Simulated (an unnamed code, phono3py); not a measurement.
# Heat carried by phonons in AlAs (F-43m)

Aim: the lattice thermal conductivity of AlAs against temperature, and which phonons carry it.

Experimental results on record:
- thermal conductivity 98 W/m/K near room temperature (given in “Combining the AFLOW GIBBS and Elastic Libraries to efficiently and robustly screen thermo-mechanical properties of solids”, 2017, arXiv:1611.05714)

Method: DFT LDA, scalar-relativistic, plane waves, PAW, in the unnamed code.

Report form: the programs' logs are mostly left out.

## Step 1: The starting structure

Symmetry: F-43m, No. 216, cubic system. Conventional cell: a = 5.661 Å, b = 5.661 Å, c = 5.661 Å, α = 90.00°, β = 90.00°, γ = 90.00°. Al has 4 As at 2.45 Å nearest. As has 4 Al at 2.45 Å nearest. Farther neighbours are not listed.

## Step 2: A first coarse run

A cheap single point shows whether the cell is a metal or an insulator and how far it is from rest; that sets the k-mesh and the occupations of what follows.

input.yaml reads:

```yaml
crystal:
  lattice:
    - [0.0, 2.8304, 2.8304]
    - [2.8304, 0.0, 2.8304]
    - [2.8304, 2.8304, 0.0]
  atoms:
    - { symbol: Al, position: [0.0, 0.0, 0.0] }
    - { symbol: As, position: [0.25, 0.25, 0.25] }
kpoints:
  mp_grid: { grid: [6, 6, 6] }
hamiltonian:
  xc: lda
scf:
  occupations: { method: gaussian, width: 0.1 }
output:
  forces: true
  stress: true
  eigenvalues: true
```

Command:

```
$ dft run input.yaml --threads 4 --pin off --max-ram 16384MiB --backend cpu --events-out ev --progress --plain --runs-dir out
```

Run time: 0.44 s. Hardware: 4 threads of Arm Neoverse V1, shared host; peak memory 0.28 GiB; 1.1 s of CPU time.

Numbers from this step:

```yaml
pressure: -1.217 GPa
gap_on_the_k_mesh: 1.346 eV
volume_per_atom: 22.67 Å³
```

The start is under -1.2 GPa at this level and looks like an insulator or semiconductor on this mesh.

## Step 3: Finding the static equilibrium

The vibrations must be taken about the equilibrium of this functional, not about the starting cell, so the structure is relaxed.

input.yaml, the sections that differ from step 2:

```yaml
kpoints:
  mp_grid: { grid: [8, 8, 8] }
scf:
  occupations: { method: gaussian, width: 0.02 }
output:
  forces: true
  stress: true
  eigenvalues: true
  write_density: true
  write_potential: true
  elf: true
  volumetric_format: npy
relax:
  adjacent_minimum: "off"
  f_tol: 0.005
  max_steps: 80
  cell: { stress_tol: 0.05 }
# crystal, hamiltonian: as in step 2
```

The job ended after 2.3 s (4 threads; peak memory 0.33 GiB; 7.7 s of CPU time).

Step by step:

```tsv
step	energy less that of the first step (eV)	largest force component (eV/Å)	pressure (GPa)	volume (Å³)
1	0.0000	0.0000	-1.23	45.35
2	-0.0030	0.0000	-0.16	44.69
3	-0.0031	0.0000	0.00	44.59
4*	-0.0029	0.0000	0.00	44.59
```

Relaxation steps marked * repeat the geometry before them on a plane-wave basis chosen anew for their cell, so energy and pressure can jump there.

The run keeps the 24 symmetry operations that it works with, so distortions that break them were not tested.

```tsv
conventional cell, symmetrised	before	after	change
a (Å)	5.661	5.629	-0.6 %
b (Å)	5.661	5.629	-0.6 %
c (Å)	5.661	5.629	-0.6 %
volume (Å³/atom)	22.67	22.30	-1.7 %
```

Final coordinates:

```xyz
2
Lattice="0.0000 2.8145 2.8145 2.8145 0.0000 2.8145 2.8145 2.8145 0.0000" Properties=species:S:1:pos:R:3 pbc="T T T"
Al    0.0000    0.0000    0.0000
As    1.4073    1.4073    1.4073
```

Numbers from this step:

| Quantity | Value |
| --- | --- |
| pressure | -6.12e-5 GPa |
| gap on the k-mesh | 1.323 eV |
| volume per atom | 22.30 Å³ |

Valence density in the ac plane of a cell with a along [110], b along [-110] and c along [001] of the cube at fractional y = 0.000, with atoms of Al and As within 0.2 Å of it. It is the smooth field of the valence electrons, not physical close to the nuclei.

Ten steps, logarithmic in the rise over the least value, from '_' (0 e/Å³) to '@' (27 e/Å³), each cell a mean:
```
____................______................__
__....::--==--::::....__....::--==--::::....
__....--++%%##==::....__....--++%%##==::....
__....--##@@@@++::..____....--##@@@@++::..__
____..::**%%##==..________..::**%%##==..____
______..--==--::..__________..--==--::..____
________........______________........______
____________________________________________
____________________________________________
____________________________________________
____________________________________________
____________________________________________
____________________________________________
____________________________________________
________________..____________________..____
```
Columns run along a (8.0 Å), rows up along c (5.6 Å), edges of the conventional cell, whose origin can differ from the input's. Atoms in or near the plane, at fractional coordinates: Al at (0.50, 0.00), Al at (0.00, 0.00), As at (0.75, 0.75), As at (0.25, 0.75).

Electrostatic potential energy in the ac plane of a cell with a along [110], b along [-110] and c along [001] of the cube at fractional y = 0.000, with atoms of Al and As within 0.2 Å of it. With pseudopotentials it is smooth inside the atoms' cores, unlike the true potential.

Ten even steps from '_' (-11 eV) to '@' (11 eV), each cell a mean:
```
==__::**##****##==__::==__::**##****##==__::
__..====......--++::____..====......--++::__
==++**..--%%**__==**++==++**..--%%**__==**++
%%%%**__##@@@@::--##%%%%%%**__##@@@@::--##%%
@@@@##..--%%**__++%%@@@@@@##..--%%**__++%%@@
@@@@%%++......--##@@@@@@@@%%++......--##@@@@
@@@@@@%%##++**##@@@@@@@@@@@@%%##++**##@@@@@@
@@@@@@@@@@%%@@@@@@@@@@@@@@@@@@@@%%@@@@@@@@@@
@@@@@@@@@@@@@@@@@@@@@@@@@@@@@@@@@@@@@@@@@@@@
@@@@@@@@@@@@@@@@@@@@@@@@@@@@@@@@@@@@@@@@@@@@
@@@@@@@@@@@@@@@@@@@@@@@@@@@@@@@@@@@@@@@@@@@@
####%%@@@@@@@@@@%%%%######%%@@@@@@@@@@%%%%##
..--**%%@@@@@@%%##++::..--**%%@@@@@@%%##++::
..__--##@@@@@@%%++____..__--##@@@@@@%%++____
++....**%%@@%%##==__==++....**%%@@%%##==__==
```
Columns run along a (8.0 Å; values clipped at the 3rd and 97th percentile), rows up along c (5.6 Å), edges of the conventional cell, whose origin can differ from the input's. Atoms in or near the plane, at fractional coordinates: Al at (0.50, 0.00), Al at (0.00, 0.00), As at (0.75, 0.75), As at (0.25, 0.75).

ELF in the ac plane of a cell with a along [110], b along [-110] and c along [001] of the cube at fractional y = 0.000, with atoms of Al and As within 0.2 Å of it. It is the smooth field of the valence electrons, not physical close to the nuclei.

Ten even steps from '0' (0.02) to '9' (0.89), each cell a mean:
```
0289877895002898778950
2799767899427997678994
4898534799648985347996
3677312577436773125774
1366533665213665336652
0146666653001466666530
0025677631000256776310
0002455310000024553100
0000121000000001210000
0000000000000000000000
1100000001111000000011
3320000012333200000123
3321000123333210001233
0123212231001232122310
1046555651010465556510
```
Columns run along a (8.0 Å), rows up along c (5.6 Å), edges of the conventional cell, whose origin can differ from the input's. Atoms in or near the plane, at fractional coordinates: Al at (0.50, 0.00), Al at (0.00, 0.00), As at (0.75, 0.75), As at (0.25, 0.75).

The relaxation ends with a pressure of 0.00 GPa.

## Step 4: Relaxing to small residual forces and stress

The thresholds are tightened for a last relaxation ahead of the phonons, and where mesh or smearing change with them the cell follows.

input.yaml reads:

```yaml
crystal:
  lattice:
    - [0.0, 2.8145444998, 2.8145444998]
    - [2.8145444998, 0.0, 2.8145444998]
    - [2.8145444998, 2.8145444998, 0.0]
  atoms:
    - { symbol: Al, position: [0.0, 0.0, 0.0] }
    - { symbol: As, position: [0.25, 0.25, 0.25] }
kpoints:
  mp_grid: { grid: [9, 9, 9] }
hamiltonian:
  xc: lda
scf:
  occupations: { method: fixed }
output:
  forces: true
  stress: true
  eigenvalues: true
relax:
  adjacent_minimum: "off"
  f_tol: 0.001
  max_steps: 60
  cell: { stress_tol: 0.01 }
```

The job ended after 1.4 s (4 threads; peak memory 0.32 GiB).

Little changed from the start: no atom moved by 0.005 Å and no cell edge by 0.1 %.

Numbers from this step:

```
pressure          : 3.87e-4 GPa
gap on the k-mesh : 1.394 eV
```

The residual pressure is 3.9e-4 GPa, small enough for phonons.

## Step 5: An input with a fault

This input was changed on purpose, to see how the program answers.

input.yaml, the sections that differ from step 4:

```yaml
kpoints:
  mp_grid: { grid: [6, 6, 6] }
scf:
  occupations: { method: fixed }
  max_iter: 60
output:
  eigenvalues: true
phonons:
  supercell: [2, 2, 2]
  dielectric: false
  third_order: { supercell: [2, 2, 2], pair_cutoff: 1.0 }
  lattice_thermal_conductivity:
    qmesh: [9, 9, 9]
    temperatures: [300]
    isotope_mass_variance: [{ species: Al, variance: 0.0 }, { species: As, variance: 0.0 }]
# crystal, hamiltonian: as in step 4
# relax: removed
```

Run time: 0.1 s. Hardware: 4 threads; peak memory 0.097 GiB.

The input was rejected at the start.

The program's message: “Error: invalid value for `phonons.third_order.pair_cutoff`: 1.0000 Å reaches no neighbour of site 0 of the crystal (counted from 0; the nearest site to it is 2.4375 Å away), so of that site only on-si …”

The fault put into the input: a pair cutoff that reaches no neighbour.

## Step 6: A cheap rung, third order supercell 2×2×2, atoms in the supercell 16

A small supercell and a short cutoff cost little, and show how far such settings carry.

input.yaml, the sections that differ from step 5:

```yaml
scf:
  occupations: { method: fixed }
phonons:
  method: fd
  dielectric: true
  supercell: [2, 2, 2]
  temperatures: { t_max: 1000, t_step: 50 }
  qpath:
    path:
      - [[0.0, 0.0, 0.0], [-0.5, -0.5, 0.0], [-0.375, -0.375, 0.25]]
      - [[-0.375, 0.0, 0.375], [0.0, 0.0, 0.0], [0.0, 0.0, 0.5], [-0.5, -0.25, 0.25], [-0.5, -0.5, 0.0]]
    npoints: 10
  third_order: { supercell: [2, 2, 2], pair_cutoff: 2.587 }
  lattice_thermal_conductivity:
    qmesh: [11, 11, 11]
    temperatures: [100.0, 150.0, 200.0, 300.0, 400.0, 500.0, 600.0, 800.0]
    isotope_mass_variance: [{ species: Al, variance: 0.0 }, { species: As, variance: 0.0 }]
# crystal, kpoints, hamiltonian, output: as in step 5
```

Elapsed: 4.4 min, on 4 threads; peak memory 1.1 GiB; 17 min of CPU time.

This step gave:

```
Γ frequencies                              : 0, 0, 0, 358.6, 358.6, 358.6 cm⁻¹ (negative: imaginary)
lowest frequency on the path               : 0 cm⁻¹
zero-point energy                          : 0.08846 eV/cell
point group                                : -43m
highest frequency                          : 394.7 cm⁻¹
Debye temperature from the second moment   : 498 K
κ at 300 K (relaxation time)               : 51.2 W/m/K
κ at 300 K (full solution)                 : 51.49 W/m/K
dipole term                                : run
mean free path at half of κ                : 131 nm
share of κ above the three lowest branches : 0.025
third-order blocks                         : 26
periodic aliases dropped                   : 0
largest relative sum-rule correction       : 0.03607
displaced cells, third order               : 36
```

W/m/K. Kappa, by row:

```tsv
T (K)	RTA xx	RTA yy	RTA zz	full xx	full yy	full zz	coherence part xx	coherence part yy	coherence part zz	ending	iterations	least Ritz value
100	164.3	164.3	164.3	171.6	171.6	171.6	0.007221	0.007221	0.007221	converged	8	0.564
150	105.1	105.1	105.1	107	107	107	0.01485	0.01485	0.01485	converged	8	0.576
200	77.61	77.61	77.61	78.42	78.42	78.42	0.01902	0.01902	0.01902	converged	8	0.582
300	51.2	51.2	51.2	51.49	51.49	51.49	0.02249	0.02249	0.02249	converged	8	0.586
400	38.27	38.27	38.27	38.43	38.43	38.43	0.02411	0.02411	0.02411	converged	8	0.588
500	30.57	30.57	30.57	30.68	30.68	30.68	0.02537	0.02537	0.02537	converged	8	0.588
600	25.46	25.46	25.46	25.55	25.55	25.55	0.02662	0.02662	0.02662	converged	8	0.589
800	19.09	19.09	19.09	19.15	19.15	19.15	0.0293	0.0293	0.0293	converged	8	0.589
```

This rung gives 51.2 W/(m K) at 300 K by relaxation time, but with 16 atoms, 1 neighbour distance inside the cutoff and a 11×11×11 mesh it is a test, not the conductivity of the crystal.

## Step 7: Third-order constants on small settings, third order supercell 3×3×3, atoms in the supercell 54

Changes to input.yaml since step 6:

```diff
@@ -19,3 +19,3 @@
   dielectric: true
-  supercell: [2, 2, 2]
+  qmesh: [6, 6, 6]
   temperatures: { t_max: 1000, t_step: 50 }
@@ -26,5 +26,5 @@
     npoints: 10
-  third_order: { supercell: [2, 2, 2], pair_cutoff: 2.587 }
+  third_order: { supercell: [3, 3, 3], pair_cutoff: 2.587 }
   lattice_thermal_conductivity:
-    qmesh: [11, 11, 11]
+    qmesh: [19, 19, 19]
     temperatures: [100.0, 150.0, 200.0, 300.0, 400.0, 500.0, 600.0, 800.0]
```

Wall time 28 min (4 threads); peak memory 7.3 GiB.

This step gave:

- zero-point energy: 0.08800 eV/cell
- highest frequency: 395 cm⁻¹
- Debye temperature from the second moment: 491 K
- κ at 300 K (relaxation time): 81.34 W/m/K
- κ at 300 K (full solution): 77.18 W/m/K
- mean free path at half of κ: 244 nm
- share of κ above the three lowest branches: 0.052
- largest relative sum-rule correction: 0.02975

W/m/K. Kappa, by row:

```tsv
T (K)	RTA xx	RTA yy	RTA zz	full xx	full yy	full zz	coherence part xx	coherence part yy	coherence part zz	ending	iterations	least Ritz value
100	305.5	305.5	305.5	292.2	292.2	292.2	0.03232	0.03232	0.03232	converged	9	0.528
150	177.4	177.4	177.4	168.4	168.4	168.4	0.05732	0.05732	0.05732	converged	9	0.543
200	126.4	126.4	126.4	119.8	119.8	119.8	0.07493	0.07493	0.07493	converged	9	0.549
300	81.34	81.34	81.34	77.18	77.18	77.18	0.09121	0.09121	0.09121	converged	9	0.555
400	60.33	60.33	60.33	57.28	57.28	57.28	0.09423	0.09423	0.09423	converged	9	0.557
500	48.04	48.04	48.04	45.63	45.63	45.63	0.09267	0.09267	0.09267	converged	9	0.558
600	39.94	39.94	39.94	37.94	37.94	37.94	0.09002	0.09002	0.09002	converged	9	0.558
800	29.89	29.89	29.89	28.41	28.41	28.41	0.08538	0.08538	0.08538	converged	9	0.559
```

This rung gives 81.3 W/(m K) at 300 K by relaxation time, but with 54 atoms, 1 neighbour distance inside the cutoff and a 19×19×19 mesh it is a test, not the conductivity of the crystal.

## Step 8: The ladder

Ladder, by row:

```tsv
cells or q mesh	k mesh	pair cutoff	atoms in the supercell	q-mesh of the transport sums	κ at 300 K (relaxation time) (W/m/K)	κ at 300 K (full solution) (W/m/K)	core-minutes
2x2x2	6x6x6	2.587	16	11×11×11	51.2	51.49	17.2
6x6x6	6x6x6	2.587	54	19×19×19	81.34	77.18	108.8
```

## Step 9: Summary of results

* conductivity: not obtained on sound settings

In words: No conductivity was obtained: no run with a large enough supercell and cutoff finished.

[Logs are printed without paths, hosts, clocks, repeated set-up lines and the standing remarks that a program may print on its own settings, such as how far it seeks lower states.]

[Hosts, paths, dates, database ids (printed as entryN), source tags and the programs' standing remarks are cut or masked in the printed files.]

[A step with changed settings may run another functional than the one named; its input shows which.]
